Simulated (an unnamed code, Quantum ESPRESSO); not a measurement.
# Optical response of a layer of TeWSe (model structure), part 4 of 4

Aim: how much light one layer of TeWSe (model structure) absorbs, and at which energies. The structure is a model built here, which may or may not match a known phase. The cell is first relaxed with the unnamed code.

Quantum ESPRESSO 7.5; DFT, PBE, plane waves with norm-conserving potentials (PseudoDojo), scalar-relativistic, independent-particle optical response without local fields and without the non-local commutator.

So far. Step 3 (Ground state): There is a gap, 1.65 eV on this mesh (points off the mesh can give less), so no carriers' term is needed.

### 6. Dielectric function

The spectrum is a sum over vertical transitions between filled and empty bands at the fixed density, so many empty bands are needed.

This step: DFT, PBE, plane waves with norm-conserving potentials (PseudoDojo), scalar-relativistic, independent-particle optical response without local fields and without the non-local commutator (Quantum ESPRESSO 7.5).

Input file epsilon.in:

```
&inputpp
  prefix = 'x'
  outdir = './tmp'
  calculation = 'eps'
/
&energy_grid
  smeartype = 'gauss'
  intersmear = 0.3
  wmin = 0.0
  wmax = 15
  nw = 500
/
```

Started as:

```console
$ mpirun -n 4 epsilon.x -nk 4 -in epsilon.in
```

The program printed:

```text
[banner, memory and clock lines left out]

     Broadcasting variables...

     IMPORTANT: XC functional enforced from input :
     Exchange-correlation= PBE
                           (   1   4   3   4   0   0   0)
     Any further DFT definition will be discarded

     G-vector sticks info

     Fermi energy [eV] is:  1.11798
     The system is a dielectric...
     metallic system: redefining wmin =     0.000000

     Performing eps calculation...

     xx,yy,zz plasmon frequences [eV] are:    10.017182935   10.017182935   10.260503398
```

Read-outs, printed or worked out from the files:

| Item | Value |
| --- | --- |
| static polarisability along x | 7.932 Å |
| strongest absorbance peak | 3.512 eV |
| peak absorbance | 17.16 % |

Some rows of epsi_x.dat:

```text
# energy grid [eV]     epsi_x  epsi_y  epsi_z
#
    0.120240481    0.025453207    0.025453207    0.003383347
    0.841683367    0.269579570    0.269579570    0.026144172
    1.563126253    2.431915118    2.431915118    0.072025402
    2.284569138    5.274446627    5.274446627    0.278925522
    3.006012024    6.367008019    6.367008019    0.694279958
    3.727454910    5.479402375    5.479402375    1.460776020
    4.448897796    4.235262016    4.235262015    3.907803877
    5.170340681    3.007825269    3.007825269    4.826021665
    5.891783567    2.921494727    2.921494727    2.650599368
    6.613226453    1.500845568    1.500845568    2.936106570
    7.334669339    1.410322866    1.410322866    3.148760502
    8.056112224    1.411430254    1.411430254    3.207530039
    8.777555110    1.431183191    1.431183191    2.121969925
    9.498997996    1.417754719    1.417754719    1.633574026
   10.220440882    1.174720490    1.174720490    1.033410978
   10.941883768    0.892861685    0.892861685    0.924982378
   11.663326653    0.789666338    0.789666338    0.758406206
   12.384769539    0.588155325    0.588155325    0.727265165
   13.106212425    0.545927778    0.545927778    0.540464946
   13.827655311    0.412553804    0.412553804    0.363746856
   14.549098196    0.368747765    0.368747765    0.324221478
```

Values under the direct gap are tails of Lorentzian lines. Absorbance of the free sheet, E ∥ x or y against photon energy; read off at these points:

```
photon energy (eV)  absorbance of the free sheet, E ∥ x or y (%)
              0.00                                             0
              0.50                                        0.0594
              1.00                                         0.405
              1.50                                          3.31
              2.00                                          8.50
              2.50                                          10.7
              3.00                                          15.8
              3.50                                          17.1
              4.00                                          15.2
              4.50                                          15.7
              4.66                                          15.9
              5.00                                          14.0
              5.50                                          14.1
              5.65                                          15.1
              6.00                                          14.6
              6.50                                          8.83
              7.00                                          9.49
              7.50                                          8.50
              8.00                                          9.65
              8.50                                          10.5
              9.00                                          12.2
              9.50                                          11.7
             10.00                                          10.8
             10.50                                          10.6
             11.00                                          8.83
             11.50                                          8.69
             12.00                                          7.32
             12.50                                          6.59
             13.00                                          6.79
             13.50                                          5.69
             14.00                                          5.10
             14.50                                          5.12
             15.00                                          4.95
```

Values under the direct gap are tails of Lorentzian lines. Im polarisability per area, E ∥ x or y against photon energy; read off at these points:

```
photon energy (eV)  Im polarisability per area, E ∥ x or y (Å)
              0.00                                           0
              0.50                                       0.186
              1.00                                       0.638
              1.50                                        3.60
              2.00                                        7.34
              2.16                                        8.83
              2.50                                        7.60
              3.00                                        9.90
              3.50                                        9.37
              4.00                                        7.09
              4.50                                        6.54
              5.00                                        5.14
              5.50                                        4.73
              6.00                                        4.50
              6.50                                        2.35
              7.00                                        2.36
              7.50                                        1.95
              8.00                                        2.10
              8.50                                        2.17
              9.00                                        2.44
              9.50                                        2.21
             10.00                                        1.92
             10.50                                        1.79
             11.00                                        1.39
             11.50                                        1.31
             12.00                                        1.04
             12.50                                       0.889
             13.00                                       0.884
             13.50                                       0.704
             14.00                                       0.604
             14.50                                       0.586
             15.00                                       0.546
```

Re polarisability per area, E ∥ x or y against photon energy:

```
photon energy (eV)  Re polarisability per area, E ∥ x or y (Å)
               0.0                                        7.93
               0.5                                        8.22
               1.0                                        9.35
               1.5                                        10.3
               2.0                                        10.4
               2.5                                        6.19
               3.0                                        4.50
               3.5                                        1.90
               4.0                                      -0.868
               4.5                                      -0.365
               5.0                                       -1.62
               5.5                                      -0.878
               6.0                                       -2.31
               6.5                                       -1.89
               7.0                                       -1.30
               7.5                                       -1.16
               8.0                                      -0.574
               8.5                                      -0.814
               9.0                                      -0.899
               9.5                                       -1.19
              10.0                                       -1.31
              10.5                                       -1.39
              11.0                                       -1.40
              11.5                                       -1.35
              12.0                                       -1.38
              12.5                                       -1.23
              13.0                                       -1.18
              13.5                                       -1.16
              14.0                                       -1.07
              14.5                                       -1.03
              15.0                                       -1.00
```

The most distinct maxima of the absorbance of the free sheet, E ∥ x or y lie at 3.52 and 9.02 eV, the highest at 3.52 eV. 

### 7. Outcome

| Property | Result |
| --- | --- |
| static polarisability along x | 7.93 Å |
| strongest absorbance peak | 3.51 eV |
| peak absorbance | 17.2 % |

In words: At this level (PBE, independent particles) the TeWSe sheet has a static in-plane polarisability of 7.93 Å and absorbs 10.7 % of green light at normal incidence. In the base run the highest peak of the absorbance is 17.2 % of normally incident light, at 3.51 eV (E ∥ x, up to 15 eV). Excitons and phonon-assisted transitions are missing, and so are local fields; PBE gaps are as a rule too small, which pulls the onset down and the polarisability up. Spin-orbit coupling is left out although heavy atoms are present. epsilon.x leaves out the commutator of the non-local potential, so its intensities are off, as a rule too high. The sum runs over mesh points, so small or evenly spaced maxima can still be ripples of the mesh. In the base run the cell is 19.6 Å high, and the in-plane polarisability is (ε − 1) times that height over 4π; a run in another cell uses its own height. The mesh misses the corner K of the hexagonal zone, so gaps read from it can be too wide where band edges lie there.

[Machine, clock, banner and «Message from routine» lines are left out of the logs.]

[Logs are printed without paths, hosts, clocks, repeated set-up lines and the standing remarks that a program may print on its own settings, such as how far it seeks lower states.]

[Hosts, paths, dates, database ids (printed as entryN), source tags and the programs' standing remarks are cut or masked in the printed files.]
